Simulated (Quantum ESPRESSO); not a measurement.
# Monolayer H-MoTe2: surface electronic structure, part 8 of 10

Wanted: the bands by layer, the work function or ionisation potential, and valence spectra of monolayer H-MoTe2.

Measurements to set the runs against:
- Band energy, valence band maximum at K minus valence band top at Gamma: 0.615 eV (ARPES (He I, 21.2 eV); pristine exfoliated monolayer, measured at 30-40 K). “Direct Measurement of the Electronic Structure and band gap nature of atomic-layer-thick 2H-MoTe2”, 2020, arxiv:2001.05894.
- Spin–orbit splitting, valence band spin splitting at K: 212 meV (ARPES, Gaussian fit of EDC; pristine exfoliated monolayer, measured at 30-40 K). “Direct Measurement of the Electronic Structure and band gap nature of atomic-layer-thick 2H-MoTe2”, 2020, arxiv:2001.05894.

Quantum ESPRESSO 7.5; DFT, PBE, plane waves, ultrasoft GBRV pseudopotentials, scalar-relativistic (the session's first sound run).

So far. Step 2 (The crystal that the slab is cut from: self-consistent …): The run ends at a pressure of 3.77 GPa, with forces up to 0.30 eV/Å.

## Step 11: With spin–orbit coupling

Level of this step: DFT, PBE, plane waves, norm-conserving PseudoDojo pseudopotentials, with spin-orbit coupling (Quantum ESPRESSO).

The bands are solved at chosen points on the fixed potential.

bands.in

```
&control
  calculation = 'bands'
  prefix = 'pes'
  outdir = './tmp'
  pseudo_dir = './pp'
  verbosity = 'high'
/
&system
  ibrav = 0
  nat = 3
  ntyp = 2
  ecutwfc = 80.0
  ecutrho = 320.0
  occupations = 'smearing'
  nbnd = 62
  smearing = 'fd'
  degauss = 0.00147
  noncolin = .true.
  lspinorb = .true.
/
&electrons
  conv_thr = 3e-09
  mixing_beta = 0.3
  electron_maxstep = 120
  mixing_mode = 'local-TF'
  diago_full_acc = .true.
/
ATOMIC_SPECIES
Te 127.6000 Te.upf
Mo 95.9500 Mo.upf
CELL_PARAMETERS angstrom
 3.518199740 0.000000000 0.000000000
 -1.759099870 3.046848930 0.000000000
 0.000000000 0.000000000 18.605186640
ATOMIC_POSITIONS crystal
Te 0.666666670 0.333333330 0.597806720
Mo 0.333333330 0.666666670 0.500000000
Te 0.666666670 0.333333330 0.402193280
K_POINTS crystal
61
 0.33333333 0.33333333 0.00000000 1
 0.31666667 0.31666667 0.00000000 1
 0.30000000 0.30000000 0.00000000 1
 0.28333333 0.28333333 0.00000000 1
 0.26666667 0.26666667 0.00000000 1
 0.25000000 0.25000000 0.00000000 1
 ! [... 53 more points ...]
 0.34166667 0.31666667 0.00000000 1
 0.33333333 0.33333333 0.00000000 1
```

Started as:

```console
$ OMP_NUM_THREADS=1 mpirun -n 8 pw.x -nk 8 -in bands.in > bands.out
```

The log of the run:

```text
[banner, memory and clock lines left out]
Program PWSCF v.7.5 starts

          URL

     Atomic positions and unit cell read from directory:
     ./tmp/pes.save/

     Message from routine setup:
     using ibrav=0 with symmetry is DISCOURAGED, use correct ibrav instead

     G-vector sticks info

     bravais-lattice index     =            0
     lattice parameter (alat)  =       6.6484  a.u.
     unit-cell volume          =    1345.8667 (a.u.)^3
     number of atoms/cell      =            3
     number of atomic types    =            2
     number of electrons       =        46.00
     number of Kohn-Sham states=           62
     kinetic-energy cutoff     =      80.0000  Ry
     charge density cutoff     =     320.0000  Ry
     Exchange-correlation= PBE
                           (   1   4   3   4   0   0   0)
     Non magnetic calculation with spin-orbit

     celldm(1)=   6.648434  celldm(2)=   0.000000  celldm(3)=   0.000000
     celldm(4)=   0.000000  celldm(5)=   0.000000  celldm(6)=   0.000000

     crystal axes: (cart. coord. in units of alat)
               a(1) = (   1.000000   0.000000   0.000000 )
               a(2) = (  -0.500000   0.866025   0.000000 )
               a(3) = (   0.000000   0.000000   5.288269 )

     reciprocal axes: (cart. coord. in units 2 pi/alat)
               b(1) = (  1.000000  0.577351 -0.000000 )
               b(2) = (  0.000000  1.154701  0.000000 )
               b(3) = (  0.000000 -0.000000  0.189098 )

     PseudoPot. # 1 for Te read from file:
     ./pp/Te.upf
     Pseudo is Norm-conserving + core correction, Zval = 16.0
     Generated using ONCVPSP code by D. R. Hamann
     Using radial grid of 1324 points, 10 beta functions with:
                l(1) =   0
                l(2) =   0
                l(3) =   1
                l(4) =   1
                l(5) =   1
                l(6) =   1
                l(7) =   2
                l(8) =   2
                l(9) =   2
               l(10) =   2

     PseudoPot. # 2 for Mo read from file:
     ./pp/Mo.upf
     Pseudo is Norm-conserving + core correction, Zval = 14.0
     Generated using ONCVPSP code by D. R. Hamann
     Using radial grid of 1640 points, 10 beta functions with:
                l(1) =   0
                l(2) =   0
                l(3) =   1
                l(4) =   1
                l(5) =   1
                l(6) =   1
                l(7) =   2
                l(8) =   2
                l(9) =   2
               l(10) =   2

     atomic species   valence    mass     pseudopotential
     Te               16.00   127.60000     Te( 1.00)
     Mo               14.00    95.95000     Mo( 1.00)

     12 Sym. Ops. (no inversion) found

                                    s                        frac. trans.

      isym =  1     identity

 cryst.   s( 1) = (     1          0          0      )
                  (     0          1          0      )
                  (     0          0          1      )

 cart.    s( 1) = (  1.0000000 -0.0000000  0.0000000 )
                  (  0.0000000  1.0000000  0.0000000 )
                  (  0.0000000  0.0000000  1.0000000 )

      isym =  2     180 deg rotation - cart. axis [0,1,0]

 cryst.   s( 2) = (    -1          0          0      )
                  (     1          1          0      )
                  (     0          0         -1      )

 cart.    s( 2) = ( -1.0000000  0.0000000  0.0000000 )
                  (  0.0000000  1.0000000  0.0000000 )
                  (  0.0000000  0.0000000 -1.0000000 )

      isym =  3     120 deg rotation - cryst. axis [0,0,1]

 cryst.   s( 3) = (     0          1          0      )
                  (    -1         -1          0      )
                  (     0          0          1      )

 cart.    s( 3) = ( -0.5000000 -0.8660258  0.0000000 )
                  (  0.8660250 -0.5000000  0.0000000 )
                  (  0.0000000  0.0000000  1.0000000 )

      isym =  4     120 deg rotation - cryst. axis [0,0,-1]

 cryst.   s( 4) = (    -1         -1          0      )
                  (     1          0          0      )
                  (     0          0          1      )

 cart.    s( 4) = ( -0.5000000  0.8660258  0.0000000 )
                  ( -0.8660250 -0.5000000  0.0000000 )
                  (  0.0000000  0.0000000  1.0000000 )

      isym =  5     180 deg rotation - cryst. axis [1,-1,0]

 cryst.   s( 5) = (     0         -1          0      )
[...]
cart.    s( 5) = (  0.5000000 -0.8660258  0.0000000 )
[...]
isym =  6     180 deg rotation - cryst. axis [2,1,0]

 cryst.   s( 6) = (     1          1          0      )
[...]
cart.    s( 6) = (  0.5000000  0.8660258  0.0000000 )
[...]
isym =  7     inv. 180 deg rotation - cart. axis [0,0,1]

 cryst.   s( 7) = (     1          0          0      )
[...]
cart.    s( 7) = (  1.0000000 -0.0000000  0.0000000 )
[...]
isym =  8     inv. 180 deg rotation - cart. axis [1,0,0]

 cryst.   s( 8) = (    -1          0          0      )
[...]
cart.    s( 8) = ( -1.0000000  0.0000000  0.0000000 )
[...]
isym =  9     inv.  60 deg rotation - cryst. axis [0,0,1]

 cryst.   s( 9) = (    -1         -1          0      )
[...]
cart.    s( 9) = ( -0.5000000  0.8660258  0.0000000 )
[...]
isym = 10     inv.  60 deg rotation - cryst. axis [0,0,-1]

 cryst.   s(10) = (     0          1          0      )
[...]
cart.    s(10) = ( -0.5000000 -0.8660258  0.0000000 )
[...]
isym = 11     inv. 180 deg rotation - cryst. axis [0,1,0]

 cryst.   s(11) = (     1          1          0      )
                  (     0         -1          0      )
                  (     0          0          1      )

 cart.    s(11) = (  0.5000000  0.8660258  0.0000000 )
                  (  0.8660250 -0.5000000  0.0000000 )
                  (  0.0000000  0.0000000  1.0000000 )

      isym = 12     inv. 180 deg rotation - cryst. axis [1,1,0]

 cryst.   s(12) = (     0         -1          0      )
                  (    -1          0          0      )
                  (     0          0          1      )

 cart.    s(12) = (  0.5000000 -0.8660258  0.0000000 )
                  ( -0.8660250 -0.5000000  0.0000000 )
                  (  0.0000000  0.0000000  1.0000000 )

   Cartesian axes

     site n.     atom                  positions (alat units)
         1        Te     tau(   1) = (   0.5000000   0.2886750   3.1613627  )
         2        Mo     tau(   2) = (  -0.0000000   0.5773500   2.6441345  )
[...]
k(    9) = (   0.2000000   0.3464103   0.0000000), wk =   0.0163934
        k(   10) = (   0.1833333   0.3175428   0.0000000), wk =   0.0163934
        k(   11) = (   0.1666667   0.2886753   0.0000000), wk =   0.0163934
        k(   12) = (   0.1500000   0.2598077   0.0000000), wk =   0.0163934
        k(   13) = (   0.1333333   0.2309402   0.0000000), wk =   0.0163934
        k(   14) = (   0.1166667   0.2020727   0.0000000), wk =   0.0163934
        k(   15) = (   0.1000000   0.1732052   0.0000000), wk =   0.0163934
        k(   16) = (   0.0833333   0.1443376   0.0000000), wk =   0.0163934
[...]
cryst. coord.
[...]
k(   54) = (   0.3916667   0.2166667   0.0000000), wk =   0.0163934
        k(   55) = (   0.3833333   0.2333333   0.0000000), wk =   0.0163934
        k(   56) = (   0.3750000   0.2500000   0.0000000), wk =   0.0163934
        k(   57) = (   0.3666667   0.2666667   0.0000000), wk =   0.0163934
        k(   58) = (   0.3583333   0.2833333   0.0000000), wk =   0.0163934
        k(   59) = (   0.3500000   0.3000000   0.0000000), wk =   0.0163934
        k(   60) = (   0.3416667   0.3166667   0.0000000), wk =   0.0163934
        k(   61) = (   0.3333333   0.3333333   0.0000000), wk =   0.0163934

     Dense  grid:   129975 G-vectors     FFT dimensions: (  40,  40, 216)

     Dynamical RAM for                 wfc:      30.77 MB

     Dynamical RAM for     wfc (w. buffer):      30.77 MB

     Dynamical RAM for           str. fact:       3.97 MB

     Dynamical RAM for           local pot:       0.00 MB

     Dynamical RAM for          nlocal pot:      25.31 MB

     Dynamical RAM for                qrad:       7.52 MB

     Dynamical RAM for          rho,v,vnew:      55.44 MB

     Dynamical RAM for           G-vectors:       8.43 MB

     Dynamical RAM for          h,s,v(r/c):       0.70 MB

     Dynamical RAM for          <psi|beta>:       0.19 MB

     Dynamical RAM for                 psi:      61.54 MB

     Dynamical RAM for                hpsi:      61.54 MB

     Dynamical RAM for      wfcinit/wfcrot:      46.24 MB

     The potential is recalculated from file :
     ./tmp/pes.save/charge-density

     Starting wfcs are   56 randomized atomic wfcs +    6 random wfcs

     Band Structure Calculation
     Davidson diagonalization with overlap

     Computing kpt #:     1  of     8 on this pool

     Computing kpt #:     2  of     8 on this pool

     Computing kpt #:     3  of     8 on this pool

     Computing kpt #:     4  of     8 on this pool

     Computing kpt #:     5  of     8 on this pool

     Computing kpt #:     6  of     8 on this pool

     Computing kpt #:     7  of     8 on this pool

     Computing kpt #:     8  of     8 on this pool

     ethr =  6.52E-12,  avg # of iterations = 48.0

     End of band structure calculation

          k = 0.3333 0.5774 0.0000 ( 16314 PWs)   bands (ev):

   -58.9105 -58.9105 -35.6446 -35.6383 -35.6337 -35.6332 -35.5973 -35.5924
   -35.5879 -35.5839 -34.8153 -34.7987 -34.1790 -34.1780 -34.1775 -34.1748
   -34.1595 -34.1429 -34.1425 -34.1217 -34.1201 -34.1113 -34.0893 -34.0715
   -32.2777 -32.2636 -32.2493 -32.2428  -8.5819  -8.5468  -8.3749  -8.3719
    -3.0029  -2.8765  -2.6737  -2.5147  -2.2899  -1.9753  -1.6487  -1.1587
    -1.0644  -1.0565  -0.0615  -0.0332   1.6376   1.8545   2.8803   2.9168
     3.5203   3.5897   4.2254   4.3590   5.7774   5.8469   6.8363   6.8452
     6.8951   6.8975   9.0520   9.0895  10.0769  10.0884

          k = 0.3167 0.5485 0.0000 ( 16276 PWs)   bands (ev):

   -58.9106 -58.9106 -35.6445 -35.6383 -35.6337 -35.6333 -35.5972 -35.5923
   -35.5880 -35.5839 -34.8150 -34.7985 -34.1793 -34.1781 -34.1775 -34.1748
   -34.1594 -34.1430 -34.1424 -34.1217 -34.1201 -34.1114 -34.0893 -34.0718
   -32.2779 -32.2645 -32.2486 -32.2416  -8.5950  -8.5605  -8.3843  -8.3813
    -2.9925  -2.9122  -2.6723  -2.6442  -2.1242  -1.9082  -1.6332  -1.1603
    -1.0596  -1.0585  -0.0454  -0.0228   1.6196   1.8328   2.9052   2.9383
     3.5354   3.6047   4.1853   4.3172   5.7566   5.8260   6.7067   6.7550
     7.0482   7.1108   9.0152   9.0488  10.0208  10.0477

          k = 0.3000 0.5196 0.0000 ( 16250 PWs)   bands (ev):

   -58.9107 -58.9107 -35.6444 -35.6383 -35.6340 -35.6335 -35.5971 -35.5922
   -35.5881 -35.5841 -34.8139 -34.7979 -34.1799 -34.1782 -34.1777 -34.1745
[...]
7.2815   7.3520   8.9309   8.9567   9.7307   9.7472

          k = 0.2833 0.4907 0.0000 ( 16252 PWs)   bands (ev):

[...]
7.5428   7.6206   8.8333   8.8512   9.3911   9.3961

          k = 0.2667 0.4619 0.0000 ( 16247 PWs)   bands (ev):

[...]
7.8272   7.9095   8.7310   8.7409   9.0564   9.0634

          k = 0.2500 0.4330 0.0000 ( 16237 PWs)   bands (ev):

[...]
8.0977   8.1690   8.6105   8.6133   8.7884   8.8149

          k = 0.2333 0.4041 0.0000 ( 16225 PWs)   bands (ev):

[...]
8.1567   8.1918   8.4573   8.4632   8.7791   8.8562

          k = 0.2167 0.3753 0.0000 ( 16223 PWs)   bands (ev):

[...]
8.0137   8.0672   8.2711   8.2724   9.0066   9.0583

          k = 0.2000 0.3464 0.0000 ( 16241 PWs)   bands (ev):

[...]
8.0432   8.0475   8.2123   8.2343   8.9076   8.9092

          k = 0.1833 0.3175 0.0000 ( 16251 PWs)   bands (ev):

[...]
7.8121   7.8141   8.5236   8.5530   8.6588   8.6745

          k = 0.1667 0.2887 0.0000 ( 16259 PWs)   bands (ev):

[...]
7.5752   7.5793   8.3991   8.4100   8.8865   8.8930

          k = 0.1500 0.2598 0.0000 ( 16273 PWs)   bands (ev):

[...]
7.3464   7.3518   8.1740   8.1832   9.1787   9.2015

          k = 0.1333 0.2309 0.0000 ( 16289 PWs)   bands (ev):

[...]
7.1319   7.1380   7.9684   7.9776   9.3795   9.4262

          k = 0.1167 0.2021 0.0000 ( 16303 PWs)   bands (ev):

[...]
6.9361   6.9423   7.7849   7.7939   9.3235   9.3266

          k = 0.1000 0.1732 0.0000 ( 16343 PWs)   bands (ev):

[...]
6.7624   6.7681   7.6237   7.6320   9.1779   9.1787

          k = 0.0833 0.1443 0.0000 ( 16341 PWs)   bands (ev):

[...]
6.6133   6.6180   7.4844   7.4915   9.0403   9.0435

[...]
8.3013   8.3809   8.7012   8.7168   9.4586   9.5000

          k = 0.3917 0.4763 0.0000 ( 16242 PWs)   bands (ev):

[...]
8.0725   8.1473   8.7537   8.7702   9.5606   9.5992

          k = 0.3833 0.4907 0.0000 ( 16260 PWs)   bands (ev):

[...]
7.8494   7.9212   8.8088   8.8279   9.6633   9.6993

          k = 0.3750 0.5052 0.0000 ( 16278 PWs)   bands (ev):

[...]
7.6365   7.7058   8.8650   8.8874   9.7661   9.8000

          k = 0.3667 0.5196 0.0000 ( 16280 PWs)   bands (ev):

[...]
7.4371   7.5040   8.9201   8.9463   9.8675   9.8996

          k = 0.3583 0.5340 0.0000 ( 16284 PWs)   bands (ev):

[...]
7.2545   7.3189   8.9711   9.0011   9.9644   9.9951

          k = 0.3500 0.5485 0.0000 ( 16296 PWs)   bands (ev):

[...]
7.0919   7.1536   9.0134   9.0471  10.0509  10.0806

          k = 0.3417 0.5629 0.0000 ( 16302 PWs)   bands (ev):

   -58.9105 -58.9105 -35.6446 -35.6383 -35.6337 -35.6332 -35.5973 -35.5924
   -35.5879 -35.5839 -34.8152 -34.7986 -34.1791 -34.1780 -34.1775 -34.1748
   -34.1595 -34.1429 -34.1425 -34.1217 -34.1201 -34.1114 -34.0893 -34.0716
   -32.2778 -32.2639 -32.2491 -32.2424  -8.5848  -8.5499  -8.3771  -8.3741
    -3.0009  -2.8881  -2.6735  -2.5664  -2.2308  -1.9568  -1.6441  -1.1586
    -1.0625  -1.0565  -0.0580  -0.0309   1.6334   1.8494   2.8864   2.9220
     3.5247   3.5940   4.2162   4.3494   5.7722   5.8417   6.7457   6.7981
     6.9530   7.0117   9.0419   9.0783  10.0926  10.1025

          k = 0.3333 0.5774 0.0000 ( 16314 PWs)   bands (ev):

   -58.9105 -58.9105 -35.6446 -35.6383 -35.6337 -35.6332 -35.5973 -35.5924
[... further rows ...]
```

Wall time 5.3 min (8 MPI ranks of Arm Neoverse V1, shared host); 42 min of CPU time.

Numbers from this step:

| Item | Value |
| --- | --- |
| gap on the path | 1.026 eV |
| least direct gap on the path | 1.026 eV |
| valence top on path | 3.00e-4 eV |

The electronic bands at the labelled points (eV, zero at the valence-band maximum; v1 is the highest filled band, c1 the lowest empty one):

| point | v4 | v3 | v2 | v1 | c1 | c2 | c3 | c4 |
| --- | --- | --- | --- | --- | --- | --- | --- | --- |
| K | -1.92 | -1.89 | -0.22 | 0.00 | 1.03 | 1.06 | 1.67 | 1.74 |
| halfway | -1.19 | -0.84 | -0.67 | -0.58 | 1.12 | 1.20 | 1.68 | 1.77 |
| Γ | -0.82 | -0.82 | -0.61 | -0.61 | 2.68 | 2.68 | 2.97 | 2.97 |
| halfway | -1.02 | -1.02 | -0.90 | -0.90 | 1.35 | 1.35 | 2.02 | 2.02 |
| M | -0.88 | -0.88 | -0.33 | -0.33 | 1.35 | 1.35 | 1.66 | 1.66 |
| halfway | -1.74 | -1.74 | -0.38 | -0.20 | 1.32 | 1.32 | 1.87 | 1.98 |
| K | -1.92 | -1.89 | -0.22 | 0.00 | 1.03 | 1.06 | 1.67 | 1.74 |

The path shows a direct gap of 1.03 eV (valence top at K, conduction bottom at K).

(Continued in part 9 of 10.)

[Logs are printed without paths, hosts, clocks, repeated set-up lines and the standing remarks that a program may print on its own settings, such as how far it seeks lower states.]

[Hosts, paths, dates, database ids (printed as entryN), source tags and the programs' standing remarks are cut or masked in the printed files.]

[Maps of the electrostatic potential energy from the unnamed code leave out the sawtooth potential of an applied field or a dipole correction, so their vacuum need not be flat; work functions include it.]
